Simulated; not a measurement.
**CsBr (Pm-3m): Mg_Cs, q = 0**

One charge state (0) of a substitutional impurity in CsBr (Pm-3m), run in a cell of 256 host atoms with 1 Cs taken out and 1 Mg put in.

Calculated with an electronic-structure code; plane-wave PAW DFT, PBE; relaxation and single points of a defect supercell.

### 1. Starting point

The cell holds 256 atoms: 127 Cs, 128 Br and 1 Mg. Its edges and angles: a = 24.814 Å, b = 24.814 Å, c = 24.814 Å, α = 60.0°, β = 60.0°, γ = 60.0°. It derives from CsBr (space group Pm-3m). Nearest the centre at fractional (0.500, 0.500, 0.500): Mg169 at 0.00 Å, Br92 at 3.80 Å, Br104 at 3.80 Å, Br171 at 3.80 Å, Br88 at 3.80 Å, Br152 at 3.80 Å, Br167 at 3.80 Å, Br107 at 3.80 Å.

Screening for the image-charge correction: ε∞ = 2.98, ε0 = 12.14, computed on the host (DFPT, PBEsol).

The cell's shortest repeat is 24.8 Å.

The run is spin-polarised, with the moment locked to 1 μB.

### 2. The atoms on their starting sites, PBE

The electron count is odd, so at least one spin is unpaired; this run locks the moment at 1 μB.

The input, q0_M1.ideal/input.yaml:

```yaml
crystal:
  lattice:
    - [0.0, 4.38646809, 4.38646809]
    - [4.38646809, 0.0, 4.38646809]
    - [4.38646809, 4.38646809, 0.0]
  atoms:
    - { symbol: Cs, position: [0.0, 0.0, 0.0] }
    - { symbol: Cs, position: [0.5, 0.5, 0.5] }
    - { symbol: Br, position: [0.25, 0.25, 0.25] }
    - { symbol: Br, position: [0.75, 0.75, 0.75] }
  supercell: [4, 4, 4]
  defects: [{ substitution: { at: 168, symbol: Mg } }]
basis:
  ecutwfc: 420
  xc_grid: 2
hamiltonian:
  xc: pbe
kpoints:
  mp_grid: { grid: [1, 1, 1] }
magnetization:
  spin_polarized: true
  initial_magnetization: 1
  spin_locking: { lock_magnetization: hard }
scf:
  occupations: { method: fermi_dirac, width: 0.01 }
  max_iter: 60
output:
  forces: true
  charged_corrections:
    epsilon: 2.98
    static_epsilon: 12.14
    defect_position: [0.5, 0.5, 0.5]
  eigenvalues: true
checkpoint:
  write: "../q0_M1.ideal.run"
  compress: false
  write_wavefunctions: false
  write_every: 100000
```

On the command line:

```sh
$ dft run input.yaml --threads 32 --pin off --max-ram 84787MiB --backend cuda --events-out ev --progress --plain --runs-dir out --max-vram 78GiB
```

Numbers of over 12 decimals in the logs are rounded to 6 here.

What it wrote:

```text
[... repeated set-up lines and file paths are left out, and long positions are rounded to six places ...]
Engine: dft, aarch64-unknown-linux-gnu
Pseudopotentials: kind: paw
Pseudopotential: Cs, paw, valence charge 9, recommended cutoff 420 eV (normal), Cs.paw
Pseudopotential: Br, paw, valence charge 7, recommended cutoff 420 eV (normal), Br.paw
Pseudopotential: Mg, paw, valence charge 10, recommended cutoff 420 eV (normal), Mg.paw
Functional definition: PBE
  parameter kappa = 0.804
  parameter beta = 0.066725
  exchange = pbe_x(kappa = kappa, mu = beta*pi^2/3)
  correlation = pbe_c(beta = beta)
device memory: the entry about to start is reckoned to put 57.7 GiB on a device that reports 182.5 GiB free (of which the cap on the GPU budget leaves the run 78.0 GiB)
GPU FFT provider: cuFFT
GPU libraries: cuBLAS 13.8.1, cuFFT 12.4.0, cuSOLVER 12.3.2
GPU matrix products: emulated (plane waves: as basis.precision tells), large ones in fixed point in workspaces of 1.00 GiB
Crystal: 256 atoms, lattice volume = 10803.262 Å³
Basis set: ecut = 420 eV, 211375 PW (Γ), exchange–correlation on 360×360×360 points (8 copies of the dense FFT grid, shifted against one another)
Bands: 1281, of which v1, the nominal top of the filled ones, is band 1025 counted from 1 (1024 counted from 0)
Symmetry: 48 space group operations
Space group: Fm-3m (ITA 225), of the structure as read, at distance tolerance 2.2e-4 Å
Magnetic group: BNS 225.116 (UNI 1618), of the structure as read, at distance tolerance 2.2e-4 Å
k-points: 1
Non-local potential: Cs, projectors of the file, l = 0: 3, l = 1: 2, l = 2: 2, l = 3: 2
Non-local potential: Br, projectors of the file, l = 0: 2, l = 1: 2, l = 2: 2
Non-local potential: Mg, projectors of the file, l = 0: 3, l = 1: 2, l = 2: 1
PAW form: soft (Blöchl's): semilocal exchange-correlation on the pseudo side does not see the compensation charge
PAW one-centre angular grid: Cs, 194 points (default); XC on 64 Gauss nodes
PAW one-centre angular grid: Br, 110 points (default); XC on 64 Gauss nodes
PAW one-centre angular grid: Mg, 110 points (default); XC on 64 Gauss nodes
Initial density: superposition of atomic densities (chi_scale 0.1, normalization cell, long waves kept (reshape's long-wave potential 0.12 eV rms))
Starting moments: Σ|m| = 1 μB on 256 of 256 sites
Initial wavefunctions: pseudopotential atomic-orbital guess
GPU buffer pool allocated for 5832000 grid points (all kernels)
GPU transforms: local potential and band sums: pruned to the plane-wave sphere, on 180×180×180
Functional: x = pbe(κ = 0.804, μ = 0.219515), c = pbe(β = 0.066725)
SCF iter   1: F=—  HF=-1078867.714913 eV  |Δ(HF+E_count)|=         —  Δρ=1.30e-2 (↑1.29e-2 ↓1.30e-2)  dr2=1.63e2  dr2_m=3.19e-2  M=1.000 μB ∫|m|=1.026 μB  Hψ=12520
preconditioner: auto → Resta (q_TF=auto, 2.068 Å⁻¹)  ε∞=3.1  [insulator: Δε(μ)=0.709 eV  Ē_g=10.504 eV  σ=0.010 eV  W_gap=1.00  n_scr=1638 (ndim 8)  ℏωp=15.1 eV  f_vac=0.000  D(μ)=0.00/eV (n_scr^D=0)  ε∞_Penn≈3.1]
spin=Collinear: Resta preconditioning applied to the charge; magnetization (m = ρ↑ − ρ↓) channel mixes plain (no charge-response kernel on spin).
SCF iter   2: F=—  HF=-1078828.739325 eV  |Δ(HF+E_count)|=    3.90e1  Δρ=7.55e-3 (↑7.50e-3 ↓7.55e-3)  dr2=6.02e1  dr2_m=1.94e-2  M=1.000 μB ∫|m|=1.038 μB  Hψ=3647
SCF iter   3: F=—  HF=-1078807.374837 eV  |Δ(HF+E_count)|=    2.14e1  Δρ=1.70e-3 (↑1.68e-3 ↓1.70e-3)  dr2=2.05e0  dr2_m=1.36e-3  M=1.000 μB ∫|m|=1.055 μB  Hψ=3599
SCF iter   4: F=—  HF=-1078807.315660 eV  |Δ(HF+E_count)|=   5.92e-2  Δρ=4.65e-4 (↑4.65e-4 ↓4.63e-4)  dr2=1.66e-1  dr2_m=5.77e-5  M=1.000 μB ∫|m|=1.042 μB  Hψ=5038
SCF iter   5: F=—  HF=-1078807.403777 eV  |Δ(HF+E_count)|=   8.81e-2  Δρ=1.59e-4 (↑1.59e-4 ↓1.56e-4)  dr2=1.45e-2  dr2_m=2.99e-6  M=1.000 μB ∫|m|=1.042 μB  Hψ=4135
SCF iter   6: F=—  HF=-1078807.419057 eV  |Δ(HF+E_count)|=   1.53e-2  Δρ=3.30e-5 (↑3.30e-5 ↓3.24e-5)  dr2=6.70e-4  dr2_m=2.73e-7  M=1.000 μB ∫|m|=1.041 μB  Hψ=4125
SCF iter   7: F=—  HF=-1078807.422162 eV  |Δ(HF+E_count)|=   3.11e-3  Δρ=8.63e-6 (↑8.54e-6 ↓8.63e-6)  dr2=3.53e-5  dr2_m=2.68e-8  M=1.000 μB ∫|m|=1.041 μB  Hψ=4119
SCF iter   8: F=—  HF=-1078807.417555 eV  |Δ(HF+E_count)|=   4.61e-3  Δρ=1.50e-6 (↑1.50e-6 ↓1.48e-6)  dr2=1.34e-6  dr2_m=4.71e-10  M=1.000 μB ∫|m|=1.041 μB  Hψ=4612
iter 9 met the thresholds in force, and the SCF goes on: an eigenvalue changes by 0.52 meV, over its tolerance of 0.50 meV (output.eigenvalues, Limitations)
SCF iter   9: F=-1078807.417556 eV  HF=-1078807.417556 eV  |Δ(HF+E_count)|=   1.12e-6  Δρ=3.78e-7 (↑3.54e-7 ↓3.78e-7)  dr2=8.95e-8  dr2_m=9.49e-11  M=1.000 μB ∫|m|=1.041 μB  Hψ=25762
SCF iter  10: F=-1078807.417556 eV  HF=-1078807.417556 eV  |Δ(HF+E_count)|=   6.45e-8  Δρ=8.48e-8 (↑8.48e-8 ↓8.37e-8)  dr2=4.48e-9  dr2_m=8.57e-13  M=1.000 μB ∫|m|=1.041 μB  Hψ=6678
SCF 1 converged in 10 iterations: F = -1078807.417556 eV  dr2 = 4.48e-9
  greatest PAW one-centre occupation: 1.000 electrons in one spin orbital (limit 2), on the Mg atom at site 168 (counted from 0), in its partial waves of l = 0
SCF converged after 10 iterations
Stability checked in part: among states of this total moment the steps that led to this state did not find it unstable. No probe was made; neither looks for a lower state of another moment (fixed_total_moment; see scf.lower_state_search)
an eigenvalue changed by more than its tolerance at an iteration that met the thresholds in force, so the SCF went on 1 time: the last check found none over its tolerance
Magnetization: 1.0000 μB (1025.0000 up, 1024.0000 down)
Absolute magnetization: 1.0378 μB (∫|ρ↑−ρ↓|, with the PAW one-centre terms)
Spin contamination: 0.0025 ħ² per cell (⟨S²⟩ above its minimum at these occupations)
Per-site moments (μB) at R_I (Å): [(2.2171151718804334e-7, 1.567002), (5.952757561283546e-7, 1.567002), (3.895977018898848e-7, 1.567002), [... 6 left out ...]
Free energy (F): -1078807.417556 eV
Harris-Foulkes:  -1078807.417556 eV  (|F-HF|=5.59e-9)
Internal energy: -1078807.417556 eV  (E = F + TS)
E sigma→0 (E₀):  -1078807.417556 eV
Fermi energy:    4.296128 (↑ 5.350063, ↓ 3.620964) eV
--- Per-component energies (eV) ---
  E_band       = -8847.550063
  E_kinetic    = 35282.262223
  E_local      = -58008.732072  (includes V_loc(G=0)·N_el)
  E_nonlocal   = 12896.073478
  E_hartree    = 17308.313715
  E_xc         = -56132.140388
  E_vxc        = -29492.457715  (∫ρ·V_xc dr)
  E_paw        = -931327.665877  (= ΣΔE_a)
  E_vpaw       = -4141.317630  (= ΣTr[D̂ρ^β])
  E_aug_tail   = -0.000209  (compensation charges beyond the density's cutoff)
  E_ewald      = -98825.528426
  E_smearing   = -0.000000  (= −TS)
  E_closure    = -0.000000  (closes the sum)
  Σ components = -1078807.417556   (vs F -1078807.417556, Δ=0.00e0)
--- Forces (eV/Å), atoms counted from 1 ---
  atom   1  Cs     0.00000000    -0.00000000     0.00000000
  atom   2  Cs    -0.00006870    -0.00006870    -0.00006870
  [... 4 atoms left out ...]
  [... 250 more lines of this table ...]
  max |Σ_I F_I| component: 8.61e-17 eV/Å
--- Band table (eV) ---
  k-point 0 ↑: bands = ["-73.1869", "-39.9500", "-39.9500", "-39.9500", "-17.3468", "-17.3312", "-17.3311", "-17.3311", "-17.3311", [... rest cut ...]
  k-point 0 ↓: bands = ["-73.0640", "-39.8199", "-39.8199", "-39.8199", "-17.3468", "-17.3312", "-17.3310", "-17.3310", "-17.3310", [... rest cut ...]
```

Elapsed: 14 s, on 1 × NVIDIA GB200 with 32 threads of Arm Neoverse V2, shared host; peak memory 3.8 GiB; 40 s of CPU time.

The column dr2 measures how far the density is from self-consistency, as an energy; F and HF (Harris–Foulkes) agree once it is small.

The largest moments in the atoms' spheres: Mg169 0.59, Br107 0.03, Br152 0.03, Br104 0.03, Br92 0.03, Br88 0.03 μB.

### 3. Geometry

Each atom starts 0.05 Å or so off its site in a random direction: a symmetric start keeps its symmetry, and would miss off-centre moves and Jahn–Teller distortions.

q0_M1.relax/input.yaml, as its differences from q0_M1.ideal/input.yaml of step 2:

```diff
@@ -24,3 +24,3 @@
 scf:
-  occupations: { method: fermi_dirac, width: 0.01 }
+  occupations: { method: fixed }
   max_iter: 60
@@ -32,7 +32,10 @@
     defect_position: [0.5, 0.5, 0.5]
-  eigenvalues: true
+relax:
+  f_tol: 0.02
+  max_steps: 60
+  random_displacement: { amplitude: 0.05, seed: 19 }
 checkpoint:
-  write: "../q0_M1.ideal.run"
+  write: "../q0_M1.relax.run"
   compress: false
-  write_wavefunctions: false
+  write_wavefunctions: true
   write_every: 100000
```

What it wrote:

```text
[...]
GPU FFT provider: cuFFT
GPU libraries: cuBLAS 13.8.1, cuFFT 12.4.0, cuSOLVER 12.3.2
[...]
Crystal: 256 atoms, lattice volume = 10803.262 Å³
Basis set: ecut = 420 eV, 211375 PW (Γ), exchange–correlation on 360×360×360 points (8 copies of the dense FFT grid, shifted against one another)
Bands: 1281, of which v1, the nominal top of the filled ones, is band 1025 counted from 1 (1024 counted from 0)
Symmetry: 1 space group operations
k-points: 1
[...]
Starting moments: Σ|m| = 1 μB on 256 of 256 sites
[...]
GPU buffer pool allocated for 5832000 grid points (all kernels)
[...]
SCF iter   1: F=—  HF=-1078867.371651 eV  |Δ(HF+E_count)|=         —  Δρ=1.30e-2 (↑1.29e-2 ↓1.30e-2)  dr2=1.64e2  dr2_m=3.18e-2  M=1.000 μB ∫|m|=1.027 μB  Hψ=9540
[...]
SCF iter   8: F=-1078807.071593 eV  HF=-1078807.071592 eV  |Δ(HF+E_count)|=   3.02e-5  Δρ=1.08e-6 (↑1.08e-6 ↓1.08e-6)  dr2=6.13e-7  dr2_m=6.26e-10  M=1.000 μB ∫|m|=1.041 μB  Hψ=6669
SCF 1 converged in 8 iterations: F = -1078807.071593 eV  dr2 = 6.13e-7
[...]
relax step   1: F+E_penalty+E_count = -1078807.07159265 eV  Δ(F+E_penalty+E_count) = +0.000e0 eV  max|allowed force component| = 1.443e-1 eV/Å  Δτ_max = 0.0000 Å  (8 SCF iters, dr2 threshold 1.00e-5 eV, accepted)
[...]
relax step   2: F+E_penalty+E_count = -1078807.36152927 eV  Δ(F+E_penalty+E_count) = -2.899e-1 eV  max|allowed force component| = 9.262e-2 eV/Å  Δτ_max = 0.0649 Å  (6 SCF iters, dr2 threshold 1.30e-6 eV, accepted)
relax step   3: F+E_penalty+E_count = -1078807.53171412 eV  Δ(F+E_penalty+E_count) = -1.702e-1 eV  max|allowed force component| = 9.693e-2 eV/Å  Δτ_max = 0.1049 Å  (6 SCF iters, dr2 threshold 5.36e-7 eV, accepted)
relax step   4: F+E_penalty+E_count = -1078807.54826313 eV  Δ(F+E_penalty+E_count) = -1.655e-2 eV  max|allowed force component| = 1.347e-1 eV/Å  Δτ_max = 0.0459 Å  (5 SCF iters, dr2 threshold 3.87e-6 eV, accepted)
relax step   5: F+E_penalty+E_count = -1078807.60715668 eV  Δ(F+E_penalty+E_count) = -5.889e-2 eV  max|allowed force component| = 2.525e-1 eV/Å  Δτ_max = 0.1943 Å  (5 SCF iters, dr2 threshold 1.82e-5 eV, accepted)
relax step   6: F+E_penalty+E_count = -1078807.70570451 eV  Δ(F+E_penalty+E_count) = -9.855e-2 eV  max|allowed force component| = 2.913e-1 eV/Å  Δτ_max = 0.1942 Å  (5 SCF iters, dr2 threshold 6.38e-5 eV, accepted)
relax step   7: F+E_penalty+E_count = -1078807.82208662 eV  Δ(F+E_penalty+E_count) = -1.164e-1 eV  max|allowed force component| = 1.725e-1 eV/Å  Δτ_max = 0.1970 Å  (5 SCF iters, dr2 threshold 8.49e-5 eV, accepted)
relax step   8: F+E_penalty+E_count = -1078807.91679460 eV  Δ(F+E_penalty+E_count) = -9.471e-2 eV  max|allowed force component| = 9.311e-2 eV/Å  Δτ_max = 0.1951 Å  (6 SCF iters, dr2 threshold 1.04e-5 eV, accepted)
relax step   9: F+E_penalty+E_count = -1078807.96446668 eV  Δ(F+E_penalty+E_count) = -4.767e-2 eV  max|allowed force component| = 7.132e-2 eV/Å  Δτ_max = 0.2000 Å  (6 SCF iters, dr2 threshold 2.53e-6 eV, accepted)
relax step  10: F+E_penalty+E_count = -1078807.99397325 eV  Δ(F+E_penalty+E_count) = -2.951e-2 eV  max|allowed force component| = 6.574e-2 eV/Å  Δτ_max = 0.1904 Å  (6 SCF iters, dr2 threshold 1.48e-6 eV, accepted)
relax step  11: F+E_penalty+E_count = -1078808.00157047 eV  Δ(F+E_penalty+E_count) = -7.597e-3 eV  max|allowed force component| = 7.988e-2 eV/Å  Δτ_max = 0.1072 Å  (5 SCF iters, dr2 threshold 2.54e-6 eV, accepted)
relax step  12: F+E_penalty+E_count = -1078808.00834863 eV  Δ(F+E_penalty+E_count) = -6.778e-3 eV  max|allowed force component| = 4.252e-2 eV/Å  Δτ_max = 0.0770 Å  (5 SCF iters, dr2 threshold 5.42e-6 eV, accepted)
relax step  13: F+E_penalty+E_count = -1078808.00993468 eV  Δ(F+E_penalty+E_count) = -1.586e-3 eV  max|allowed force component| = 1.540e-2 eV/Å  Δτ_max = 0.0135 Å  (5 SCF iters, dr2 threshold 5.12e-7 eV, accepted)
[...]
relax step  14: F+E_penalty+E_count = -1078808.00993469 eV  Δ(F+E_penalty+E_count) = -5.821e-9 eV  max|allowed force component| = 1.540e-2 eV/Å  Δτ_max = 0.0000 Å  (2 SCF iters, accepted)
NSCF: frozen V_eff on 1 k-points
the band table was solved once a step of the walk had ended and its energy, with any forces and stress, was formed, with the checks that follow a solve (13806 applications of the Hamiltonian). They found nothing against the state; [...]
SCF converged after 2 iterations
Magnetization: 1.0000 μB (1025.0000 up, 1024.0000 down)
Absolute magnetization: 1.0323 μB (∫|ρ↑−ρ↓|, with the PAW one-centre terms)
[...]
Per-site moments (μB) at R_I (Å): [(7.65348277859515e-7, 1.558367), (2.0462275134224553e-6, 1.559949), (8.655457166476455e-7, 1.559949), [... 6 left out ...]
Free energy (F): -1078808.009935 eV
[...]
Internal energy: -1078808.009935 eV  (E = F + TS)
E sigma→0 (E₀):  -1078808.009935 eV
Fermi energy:    5.175390 (↑ 5.175390, ↓ 2.537314) eV
[...]
--- Forces (eV/Å), atoms counted from 1 ---
  atom   1  Cs     0.00092044    -0.00058307    -0.00143023
  atom   2  Cs     0.00236518    -0.00201526    -0.00141438
  [... 4 atoms left out ...]
  [... 250 more lines of this table ...]
  max |Σ_I F_I| component: 7.99e-5 eV/Å
--- Band table (eV) ---
[...]
--- Relaxed structure (14 steps of the walk, 14 accepted, 0 SCFs on fresh bases) ---
  F+E_penalty+E_count = -1078808.00993469 eV   max|allowed force component| = 1.540e-2 eV/Å
  atoms:
    - { symbol: Cs, position: [-0.001673, 0.001383, 0.001258] }
    - { symbol: Cs, position: [0.125362, 0.124779, 0.124812] }
    [... 4 atoms left out ...]
  [... 250 more lines of this table ...]
```

Wall time 93 s (1 × NVIDIA GB200 with 32 threads); peak memory 14 GiB.

Step by step:

```csv
step,energy less that of the first step (eV),largest force component (eV/Å)
1,0.0000,0.1443
2,-0.2899,0.0926
3,-0.4601,0.0969
4,-0.4767,0.1348
5,-0.5356,0.2525
6,-0.6341,0.2913
7,-0.7505,0.1725
8,-0.8452,0.0931
9,-0.8929,0.0713
10,-0.9224,0.0657
11,-0.9300,0.0799
12,-0.9368,0.0425
13,-0.9383,0.0154
14,-0.9383,0.0154
```

The atoms that moved most (Å, from the sites as typed, ahead of the random displacement, the mean shift of all atoms taken out):

```csv
atom,dx,dy,dz,length
Mg169,1.140,-0.186,-0.180,1.169
Cs150,0.534,-0.006,-0.004,0.534
Br104,-0.004,0.338,-0.377,0.507
Br92,0.014,-0.365,0.321,0.487
Cs106,0.477,0.059,0.051,0.483
Cs154,-0.083,-0.313,0.035,0.325
Cs166,-0.085,0.037,-0.284,0.299
Br107,-0.048,0.183,0.178,0.259
```

The largest force component ends at 0.0154 eV/Å, within the tolerance of 0.02 eV/Å. The energy fell by 0.94 eV, counted from the randomly displaced start.

Neighbours of Mg169 at the end:

```csv
atom,distance (Å)
Br107,2.777
Br104,2.805
Br92,2.839
Br171,3.439
Cs106,3.739
Cs90,4.264
Cs102,4.268
Cs154,4.437
Cs166,4.459
```

(Part 1 of 2 ends here.)

[Logs are printed without paths, hosts, clocks, repeated set-up lines and the standing remarks that a program may print on its own settings, such as how far it seeks lower states.]

[Hosts, paths, dates, database ids (printed as entryN), source tags and the programs' standing remarks are cut or masked in the printed files.]

[A defect's name tells the site on which it was built; relaxed atoms can leave that site.]

[For some hosts the program warned that the k-mesh of the response run may be too coarse for force constants and the static dielectric constant; such warnings are not shown here.]
